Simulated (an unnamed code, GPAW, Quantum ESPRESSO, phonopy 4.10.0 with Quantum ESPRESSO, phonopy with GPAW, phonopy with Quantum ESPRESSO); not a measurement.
**BaS (Fm-3m): bases and programs for finite displacements**

How far do programs and bases agree on the phonons of BaS (Fm-3m)?

Method: DFT LDA, plane waves, GBRV ultrasoft pseudopotentials (first level), in Quantum ESPRESSO 7.5.

### Step 1. The structure

Symmetry: Fm-3m, No. 225, cubic system. Conventional cell: a = 6.388 Å, b = 6.388 Å, c = 6.388 Å, α = 90.00°, β = 90.00°, γ = 90.00°. Ba has 6 S at 3.19 Å nearest. Nearest to S lie 6 Ba at 3.19 Å. Farther neighbours and most contacts between anions are not listed.

### Step 2. A probe with smearing

A cheap run with smearing and empty bands tells whether the crystal has a gap, which sets the smearing width and the k meshes later on.

This step: DFT LDA, scalar-relativistic, plane waves, PAW; PAW set soft_1 (unnamed code).

Contents of input.yaml:

```yaml
crystal:
  lattice:
    - [-3.19375, 0.0, 3.19375]
    - [0.0, 3.19375, 3.19375]
    - [-3.19375, 3.19375, 0.0]
  atoms:
    - { symbol: Ba, position: [0.0, 0.0, 0.0] }
    - { symbol: S, position: [0.5, 0.5, 0.5] }
kpoints:
  mp_grid: { grid: [6, 6, 6] }
hamiltonian:
  xc: lda
  pseudopotentials: { kind: paw, paw: { folder: soft_1 }, xc_functional: pbe }
scf:
  occupations: { method: gaussian, width: 0.1 }
output:
  forces: true
  stress: true
  eigenvalues: true
```

The run is started by

```console
> dft run input.yaml --threads 4 --pin off --max-ram 9216MiB --backend cpu --events-out ev --progress --plain --runs-dir out
```

Numbers of over 12 decimals in the logs are rounded to 6 here.

Output:

```text
Engine: dft, aarch64-unknown-linux-gnu
Pseudopotentials: kind: paw
Pseudopotential: Ba, paw, valence charge 10, recommended cutoff 420 eV (normal), soft_1/Ba.paw
Pseudopotential: S, paw, valence charge 6, recommended cutoff 420 eV (normal), soft_1/S.paw
Functional definition: SPW92
  exchange = slater_x
  correlation = pw_c
Crystal: 2 atoms, lattice volume = 65.153 Å³
Basis set: ecut = 420 eV, 1243 PW (Γ)
Bands: 12, of which v1, the nominal top of the filled ones, is band 8 counted from 1 (7 counted from 0)
Symmetry: 48 space group operations
Space group: Fm-3m (ITA 225), of the structure as read, at distance tolerance 4.0e-5 Å
k-points: 16 of 216
Non-local potential: Ba, projectors of the file, l = 0: 3, l = 1: 2, l = 2: 2, l = 3: 2
Non-local potential: S, projectors of the file, l = 0: 2, l = 1: 2, l = 2: 1
PAW form: soft (Blöchl's): semilocal exchange-correlation on the pseudo side does not see the compensation charge
[...]
E_ewald      = -850.237565
  E_core_change = 0.435718  (= ΣΔE_core)
  E_smearing   = -0.000000  (= −TS)
  E_closure    = 0.000000  (closes the sum)
  Σ components = -6653.551960   (vs F -6653.551960, Δ=0.00e0)
--- Forces (eV/Å), atoms counted from 1 ---
  atom   1  Ba     0.00000000     0.00000000    -0.00000000
  atom   2  S     -0.00000000     0.00000000     0.00000000
  max |Σ_I F_I| component: 2.14e-30 eV/Å
--- Stress (GPa, compression-positive) ---
       -2.467917      -0.000000       0.000000
        0.000000      -2.467917       0.000000
       -0.000000      -0.000000      -2.467917
  P = ⅓ Tr σ = -2.4679 GPa (-24.679 kbar)
--- Band table (eV; the first three rows and the last of 16) ---
  k-point 0: bands = [... 4 lower, -4.7176, 5.5471, 5.5471, 5.5471, 8.9291, 9.3546, 9.3546, 9.3546]
  k-point 1: bands = [... 4 lower, -4.2183, 4.8854, 5.2223, 5.2223, 9.3281, 9.7458, 9.7458, 9.9396]
  k-point 2: bands = [... 4 lower, -3.6601, 3.9731, 4.7183, 4.7183, 9.8251, 10.8029, 10.8029, 11.4324]
  k-point 15: bands = [... 4 lower, -4.1786, 4.6754, 5.0684, 5.1984, 8.6231, 10.8948, 11.6922, 12.4587]
[key lines of the parts left out:]
SCF converged after 7 iterations
Free energy (F): -6653.551960 eV
Fermi energy:    6.550596 eV
```

It took 0.48 s on 4 threads of Arm Neoverse V1, shared host; peak memory 0.3 GiB.

Worked out from the results:

| Item | Value |
| --- | --- |
| pressure | -2.468 GPa |
| gap on the k-mesh | 2.007 eV |
| volume per atom | 32.58 Å³ |

A gap of 2.0 eV opens on this mesh, so the crystal is taken as an insulator; the start stands at -2.5 GPa.

### Step 3. The level's own cell, Quantum ESPRESSO LDA

A level has its own equilibrium cell, which is sought here; levels that aren't relaxed below take the first one's cell. Plane waves with GBRV ultrasoft potentials: the basis doesn't move with the atoms and converges with the cutoff.

This step: DFT LDA, plane waves, GBRV ultrasoft pseudopotentials (Quantum ESPRESSO 7.5).

Contents of relax.py:

```python
import os
import numpy as np
from ase.io import read, write
from ase.calculators.espresso import Espresso, EspressoProfile
from ase.constraints import FixSymmetry
from ase.optimize import BFGS
from ase.filters import FrechetCellFilter

def calculator(label):
    return Espresso(profile=EspressoProfile(command='mpirun -n 4 pw.x -nk 4', pseudo_dir=os.path.abspath('pseudo')), directory=label,
                    pseudopotentials={'Ba': 'Ba.upf', 'S': 'S.upf'}, kpts=(6, 6, 6),
                    input_data=dict(ecutwfc=54.0, ecutrho=324.0, occupations='smearing', smearing='gaussian', degauss=0.002, conv_thr=1e-10,
                                    mixing_beta=0.7, electron_maxstep=200, tprnfor=True, tstress=True))

atoms = read('POSCAR')
atoms.set_constraint(FixSymmetry(atoms, symprec=1e-3))
atoms.calc = calculator('relax')
opt = BFGS(FrechetCellFilter(atoms), trajectory='relax.traj')
if not opt.run(fmax=0.002, steps=80):
    raise RuntimeError('relaxation not converged')
print('cell', atoms.cell.cellpar().round(4), 'volume per atom', round(atoms.get_volume() / len(atoms), 4))
```

Contents of POSCAR:

```
Ba S 
 1.0000000000000000
    -3.1937500000000001    0.0000000000000000    3.1937500000000001
     0.0000000000000000    3.1937500000000001    3.1937500000000001
    -3.1937500000000001    3.1937500000000001    0.0000000000000000
 Ba  S  
   1   1
Direct
 -0.0000000000000000  0.0000000000000000 -0.0000000000000000
  0.5000000000000000  0.5000000000000000  0.5000000000000000
```

The run is started by

```console
> python relax.py
```

Output:

```text
[clock times left out]
Step          Energy          fmax
BFGS:    0    -1289.188831        0.451196
BFGS:    1    -1289.196586        0.366074
BFGS:    2    -1289.210676        0.025489
BFGS:    3    -1289.210752        0.001282
cell [ 4.4442  4.4442  4.4442 60.     60.     60.    ] volume per atom 31.0328
```

Step by step:

| step | energy less that of the first step (eV) | volume (Å³) |
| --- | --- | --- |
| 1 | 0.0000 | 65.15 |
| 2 | -0.0078 | 64.53 |
| 3 | -0.0218 | 61.90 |
| 4 | -0.0219 | 62.07 |

```csv
"conventional cell, symmetrised",before,after,change
a (Å),6.388,6.285,-1.6 %
b (Å),6.388,6.285,-1.6 %
c (Å),6.388,6.285,-1.6 %
volume (Å³/atom),32.58,31.03,-4.7 %
```

The relaxed structure:

```
Ba S
1.0
    -3.14249    0.00000    3.14249
     0.00000    3.14249    3.14249
    -3.14249    3.14249    0.00000
Ba S
1 1
Cartesian
  0.0000 0.0000 0.0000
  -3.1425 3.1425 3.1425
```

Worked out from the results:

* volume per atom: 31.03 Å³

The cutoff is raised for this step, since the stress converges more slowly than the forces and a low one would shrink the cell.

### Step 4. Forces on displaced supercells, Quantum ESPRESSO LDA (own cell)

Moving one atom of a 2×2×2 supercell by 0.02 Å and reading all forces gives a row of force constants; symmetry keeps the number of cells small.

Contents of forces.py:

```python
import os
import numpy as np
from ase.io import read, write
from ase.calculators.espresso import Espresso, EspressoProfile
from glob import glob

def calculator(label):
    return Espresso(profile=EspressoProfile(command='mpirun -n 4 pw.x -nk 4', pseudo_dir=os.path.abspath('pseudo')), directory=label,
                    pseudopotentials={'Ba': 'Ba.upf', 'S': 'S.upf'}, kpts=(3, 3, 3),
                    input_data=dict(ecutwfc=40.0, ecutrho=240.0, occupations='smearing', smearing='gaussian', degauss=0.002, conv_thr=1e-10,
                                    mixing_beta=0.7, electron_maxstep=200, tprnfor=True, tstress=False))

forces = []
for name in sorted(glob('POSCAR-*')):
    atoms = read(name, format='vasp')
    atoms.calc = calculator(name.replace('POSCAR', 'disp'))
    forces.append(atoms.get_forces())
    print(name, 'energy', round(atoms.get_potential_energy(), 6), 'eV  largest force', round(float(abs(forces[-1]).max()), 5), 'eV/A', flush=True)
np.save('forces.npy', np.array(forces))
```

Contents of POSCAR:

```
Ba S 
 1.0000000000000000
    -3.1424888000000011    0.0000000000000000    3.1424888000000006
     0.0000000000000000    3.1424888000000002    3.1424888000000006
    -3.1424888000000011    3.1424888000000006    0.0000000000000000
 Ba  S  
   1   1
Direct
 -0.0000000000000000  0.0000000000000000  0.0000000000000000
  0.4999999999999999  0.5000000000000000  0.5000000000000000
```

Contents of displace.py:

```python
import phonopy
from phonopy.interface.calculator import read_crystal_structure, write_supercells_with_displacements

cell, info = read_crystal_structure('POSCAR', interface_mode='vasp')
ph = phonopy.Phonopy(cell, supercell_matrix=[2, 2, 2], primitive_matrix='P')
ph.generate_displacements(distance=0.02)
write_supercells_with_displacements('vasp', ph.supercell, ph.supercells_with_displacements)
ph.save('phonopy_disp.yaml')
print(len(ph.supercells_with_displacements), 'displaced supercells of', len(ph.supercell), 'atoms')
```

The run is started by

```console
> python displace.py
> python forces.py
```

Output:

```text
POSCAR-001 energy -10313.656379 eV  largest force 0.06516 eV/A
POSCAR-002 energy -10313.656509 eV  largest force 0.05135 eV/A
```

The largest force components lie between 0.051 and 0.065 eV/Å. The forces are taken at 40 Ry, well under the cutoff of the relaxation, so they carry a larger basis error.

### Step 5. From forces to phonons, Quantum ESPRESSO LDA (own cell)

Forces over shifts give the constants, symmetry fills in the rest, and the drift of the forces is removed so that the acoustic modes vanish at Γ. Only wavevectors that fit the supercell are exact.

Contents of phonons.py:

```python
import numpy as np
import phonopy

ph = phonopy.load('phonopy_disp.yaml', produce_fc=False, is_nac=False)
f = np.load('forces.npy')
ph.forces = f - f.mean(axis=1, keepdims=True)
ph.produce_force_constants()
ph.symmetrize_force_constants()
ph.run_mesh([2, 2, 2], is_gamma_center=True)
for q, w, x in zip(ph.mesh.qpoints, ph.mesh.weights, ph.mesh.frequencies):
    print('q', np.round(q, 4), 'weight', w, 'THz', np.round(x, 3))
ph.run_mesh([15, 15, 15], is_gamma_center=True)
ph.run_thermal_properties(temperatures=[100, 300], cutoff_frequency=0.05)
for t, F, S, C in zip(*ph.thermal_properties.thermal_properties):
    print(f'T {t:.0f} K  F {F:.3f} kJ/mol  S {S:.3f} J/K/mol  Cv {C:.3f} J/K/mol')
```

The run is started by

```console
> python phonons.py
```

Output:

```text
q [0. 0. 0.] weight 1 THz [-0.    -0.     0.     4.578  4.578  4.578]
q [-0.5  0.   0. ] weight 4 THz [2.343 2.343 4.11  5.235 5.235 6.866]
q [-0.5 -0.5  0. ] weight 3 THz [1.884 1.884 3.153 4.845 4.845 5.382]
T 100 K  F 3.598 kJ/mol  S 29.610 J/K/mol  Cv 36.696 J/K/mol
T 300 K  F -7.821 kJ/mol  S 77.838 J/K/mol  Cv 48.032 J/K/mol
```

Worked out from the results:

* share of modes beyond 3i cm⁻¹ on the dense interpolated mesh: 0
* mean frequency: 132.1 cm⁻¹
* Debye temperature (second moment): 262 K
* logarithmic mean frequency: 121.3 cm⁻¹
* lowest frequency on the path: 0 cm⁻¹
* highest optical zone-centre mode (no LO-TO term): 152.7 cm⁻¹
* lowest optical zone-centre mode: 152.7 cm⁻¹
* lowest mode on the q mesh (acoustic ones at the zone centre apart): 62.86 cm⁻¹
* zero-point energy per atom: 24.56 meV
* heat capacity at 300 K: 24.02 J/(mol atoms K)
* vibrational entropy at 300 K: 38.94 J/(mol atoms K)

No LO-TO term; unit eigenvectors of the mass-weighted matrix. The modes at Γ (shares of kinetic energy by element, %):

```
mode  frequency (cm⁻¹)  symmetry  Ba %  S %
   1               0.0       T1u    81   19
   2               0.0       T1u    81   19
   3               0.0       T1u    81   19
   4             152.7       T1u    19   81
   5             152.7       T1u    19   81
   6             152.7       T1u    19   81
```

Displacements in mode 4 (152.7 cm⁻¹), the largest set to 1:
```
Ba1  0.00  0.00 -0.23
S2   0.00  0.01  1.00
```

Frequencies (cm⁻¹) at each irreducible wavevector; negative means imaginary. Frequencies by wavevector:

| q (fractions) | star | mode 1 | mode 2 | mode 3 | mode 4 | mode 5 | mode 6 |
| --- | --- | --- | --- | --- | --- | --- | --- |
| 0 0 0 | 1 | 0 | 0 | 0 | 152.7 | 152.7 | 152.7 |
| -0.5 0 0 | 4 | 78.16 | 78.16 | 137.1 | 174.6 | 174.6 | 229 |
| -0.5 -0.5 0 | 3 | 62.86 | 62.86 | 105.2 | 161.6 | 161.6 | 179.5 |

Phonopy, no LO-TO term. The phonon branches at the labelled points (cm⁻¹):

| point | branch 1 | branch 2 | branch 3 | branch 4 | branch 5 | branch 6 |
| --- | --- | --- | --- | --- | --- | --- |
| Γ | 0 | 0 | 0 | 153 | 153 | 153 |
| halfway | 58 | 58 | 94 | 170 | 170 | 173 |
| X | 63 | 63 | 105 | 162 | 162 | 180 |
| halfway | 66 | 76 | 104 | 162 | 168 | 182 |
| U | 73 | 98 | 101 | 161 | 182 | 186 |
| jump to K | 73 | 98 | 101 | 161 | 182 | 186 |
| halfway | 62 | 71 | 106 | 159 | 180 | 194 |
| Γ | 0 | 0 | 0 | 153 | 153 | 153 |
| halfway | 56 | 56 | 99 | 164 | 164 | 193 |
| L | 78 | 78 | 137 | 175 | 175 | 229 |
| halfway | 78 | 88 | 121 | 167 | 179 | 209 |
| W | 91 | 94 | 94 | 165 | 183 | 183 |
| halfway | 76 | 78 | 103 | 163 | 170 | 183 |
| X | 63 | 63 | 105 | 162 | 162 | 180 |

The phonon branches as a text plot (rows in cm⁻¹):

```
    224 |                                       *****
    215 |                                     **     *
    205 |                     *              *        *
    196 |                   ** **           *          **
    186 |               ******** *         *            *******
    177 |      ***********      ***       *     ********   *** **
    167 |    ******** **          **     *  ****     ***********
    157 |****        ***********************                   **
    148 |
    138 |                                        ***
    129 |                                      **   **
    119 |                    **               *       *
    110 |         *****   ***  **            *         **       *
    100 |       **     *****     *          *            * *****
     91 |      *         *  **             *          *******
     81 |     *         *     **  *              *********  **
     72 |    *         **********         *   ***             **
     62 |   *  *********        ** *         *                 **
     52 |     *                  **      * **
     43 |  * *                    ***     *
     33 |   *                      *    **
     24 | **                        *** *
     14 | *                          **
      5 |*                             *
         Γ           X  U|K            Γ         L        W     X
```

Phonopy on the run's constants, 15x15x15 mesh, Gaussian sigma 2.0 cm-1. Phonon density of states against wavenumber; read off at these points; values in 1/cm⁻¹/cell:

| wavenumber (cm⁻¹) | Ba | S |
| --- | --- | --- |
| -5.0 | 3.8e-6 | 1.3e-6 |
| 0.0 | 1.4e-4 | 3.0e-5 |
| 5.0 | 6.3e-6 | 0 |
| 10.0 | 4.4e-6 | 0 |
| 15.0 | 4.9e-4 | 1.1e-4 |
| 20.0 | 7.9e-4 | 1.7e-4 |
| 25.0 | 6.5e-4 | 1.3e-4 |
| 30.0 | 0.00267 | 5.3e-4 |
| 35.0 | 0.00192 | 3.6e-4 |
| 40.0 | 0.00359 | 5.8e-4 |
| 45.0 | 0.00627 | 9.9e-4 |
| 50.0 | 0.00655 | 8.6e-4 |
| 55.0 | 0.0134 | 0.00172 |
| 60.0 | 0.0159 | 0.00168 |
| 65.0 | 0.0393 | 0.00427 |
| 70.0 | 0.0511 | 0.00426 |
| 75.0 | 0.0884 | 0.004 |
| 76.6 | 0.0951 | 0.00392 |
| 80.0 | 0.0664 | 0.00273 |
| 85.0 | 0.0397 | 0.00183 |
| 90.0 | 0.0348 | 0.00190 |
| 95.0 | 0.0196 | 0.00105 |
| 100.0 | 0.0200 | 9.5e-4 |
| 105.0 | 0.0426 | 0.00207 |
| 110.0 | 0.0355 | 0.00165 |
| 115.0 | 0.0265 | 9.9e-4 |
| 120.0 | 0.0218 | 7.8e-4 |
| 125.0 | 0.0154 | 5.0e-4 |
| 130.0 | 0.00847 | 2.1e-4 |
| 135.0 | 0.00396 | 5.5e-5 |
| 140.0 | 2.4e-4 | 0 |
| 145.0 | 0 | 0 |
| 150.0 | 9.6e-5 | 4.6e-4 |
| 155.0 | 0.00145 | 0.00907 |
| 160.0 | 0.00397 | 0.0511 |
| 163.3 | 0.00793 | 0.116 |
| 165.0 | 0.00786 | 0.114 |
| 170.0 | 0.00558 | 0.0682 |
| 175.0 | 0.00469 | 0.0633 |
| 180.0 | 0.00452 | 0.0656 |
| 185.0 | 0.00304 | 0.0508 |
| 190.0 | 0.00137 | 0.0325 |
| 195.0 | 7.5e-4 | 0.0281 |
| 200.0 | 4.6e-4 | 0.0228 |
| 205.0 | 3.7e-4 | 0.0218 |
| 210.0 | 1.8e-4 | 0.0122 |
| 215.0 | 1.2e-4 | 0.0122 |
| 220.0 | 4.7e-5 | 0.00747 |
| 225.0 | 1.6e-5 | 0.00483 |
| 230.0 | 0 | 8.6e-4 |
| 235.0 | 0 | 3.1e-6 |

Harmonic thermodynamic functions per atom, summed by phonopy over a mesh off the zone centre; melting is ignored. Thermodynamic functions:

```csv
T (K),F_vib (meV/atom),S (J/mol-atom/K),C_V (J/mol-atom/K)
0,24.56,0,0
50,23.8,4.96,9.736
100,18.64,14.82,18.35
200,-4.87,29.39,22.95
300,-40.57,38.94,24.02
400,-84.7,45.91,24.42
500,-135.2,51.38,24.6
600,-190.9,55.87,24.71
700,-250.8,59.69,24.77
800,-314.4,63,24.81
900,-381.2,65.92,24.84
1000,-451,68.54,24.86
```

The lowest mode on the 2×2×2 mesh, acoustic ones at Γ apart, lies at 63 cm⁻¹.

### Step 6. The level's own cell, GPAW LDA

A level has its own equilibrium cell, which is sought here; levels that aren't relaxed below take the first one's cell. Plane waves don't move with the atoms and converge with the cutoff; the PAW setups add fixed atomic parts.

This step: DFT LDA, scalar-relativistic, plane waves, GPAW PAW setups (GPAW 26.7.0).

Contents of relax.py:

```python
import os
import numpy as np
from ase.io import read, write
from gpaw import GPAW, PW, FermiDirac
from ase.constraints import FixSymmetry
from ase.optimize import BFGS
from ase.filters import FrechetCellFilter

def calculator(label):
    return GPAW(mode=PW(650), xc='LDA', kpts={'size': (6, 6, 6), 'gamma': True}, occupations=FermiDirac(0.01),
                convergence={'forces': 1e-4, 'density': 1e-7}, maxiter=200, txt=label + '.txt')

atoms = read('POSCAR')
atoms.set_constraint(FixSymmetry(atoms, symprec=1e-3))
atoms.calc = calculator('relax')
opt = BFGS(FrechetCellFilter(atoms), trajectory='relax.traj')
if not opt.run(fmax=0.002, steps=80):
    raise RuntimeError('relaxation not converged')
print('cell', atoms.cell.cellpar().round(4), 'volume per atom', round(atoms.get_volume() / len(atoms), 4))
```

POSCAR is that of step 4.

The run is started by

```console
> mpirun -n 4 gpaw python relax.py
```

Output:

```text
[clock times left out]
Step          Energy          fmax
BFGS:    0      -11.179590        0.030773
BFGS:    1      -11.179636        0.024254
BFGS:    2      -11.179744        0.000099
cell [ 4.4488  4.4488  4.4488 60.     60.     60.    ] volume per atom 31.1296
cell [ 4.4488  4.4488  4.4488 60.     60.     60.    ] volume per atom 31.1296
cell [ 4.4488  4.4488  4.4488 60.     60.     60.    ] volume per atom 31.1296
cell [ 4.4488  4.4488  4.4488 60.     60.     60.    ] volume per atom 31.1296
```

Step by step:

| step | energy less that of the first step (eV) | volume (Å³) |
| --- | --- | --- |
| 1 | 0.0000 | 62.07 |
| 2 | 0.0000 | 62.11 |
| 3 | -0.0002 | 62.26 |

```csv
"conventional cell, symmetrised",before,after,change
a (Å),6.285,6.292,+0.1 %
b (Å),6.285,6.292,+0.1 %
c (Å),6.285,6.292,+0.1 %
volume (Å³/atom),31.03,31.13,+0.3 %
```

Final coordinates:

```
CELL_PARAMETERS angstrom
-3.14575 0.00000 3.14575
0.00000 3.14575 3.14575
-3.14575 3.14575 0.00000
ATOMIC_POSITIONS crystal
Ba 0.00000 0.00000 0.00000
S 0.50000 0.50000 0.50000
```

Worked out from the results:

```yaml
volume_per_atom: 31.13 Å³
```

Its volume is 0.3 % above that of the first level. The cutoff is raised for this step, since the stress converges more slowly than the forces and a low one would shrink the cell.

### Step 7. Displaced cells, GPAW LDA (own cell)

Contents of forces.py:

```python
import os
import numpy as np
from ase.io import read, write
from gpaw import GPAW, PW, FermiDirac
from glob import glob
from ase.parallel import parprint, world

def calculator(label):
    return GPAW(mode=PW(500), xc='LDA', kpts={'size': (3, 3, 3), 'gamma': True}, occupations=FermiDirac(0.01),
                convergence={'forces': 1e-4, 'density': 1e-7}, maxiter=200, txt=label + '.txt')

forces = []
for name in sorted(glob('POSCAR-*')):
    atoms = read(name, format='vasp')
    atoms.calc = calculator(name.replace('POSCAR', 'disp'))
    forces.append(atoms.get_forces())
    parprint(name, 'energy', round(atoms.get_potential_energy(), 6), 'eV  largest force', round(float(abs(forces[-1]).max()), 5), 'eV/A', flush=True)
if world.rank == 0:
    np.save('forces.npy', np.array(forces))
```

Contents of POSCAR:

```
Ba S 
 1.0000000000000000
    -3.1457514999999980    0.0000000000000000    3.1457514999999980
     0.0000000000000000    3.1457514999999971    3.1457514999999980
    -3.1457514999999980    3.1457514999999976    0.0000000000000000
 Ba  S  
   1   1
Direct
 -0.0000000000000000  0.0000000000000000  0.0000000000000000
  0.4999999999999998  0.5000000000000001  0.5000000000000001
```

displace.py is that of step 4.

The run is started by

```console
> python displace.py
> mpirun -n 4 gpaw python forces.py
```

Output:

```text
POSCAR-001 energy -89.387157 eV  largest force 0.06518 eV/A
POSCAR-002 energy -89.387345 eV  largest force 0.0519 eV/A
```

Worked out from the results:

| Item | Value |
| --- | --- |
| net force left over, by displaced cell | 0, 0 eV/Å |

The largest force components lie between 0.052 and 0.065 eV/Å.

[end of part 1 of 2]

[Host names and launcher messages were left out of these logs when they were recorded.]

[Logs are printed without paths, hosts, clocks, repeated set-up lines and the standing remarks that a program may print on its own settings, such as how far it seeks lower states.]

[Hosts, paths, dates, database ids (printed as entryN), source tags and the programs' standing remarks are cut or masked in the printed files.]
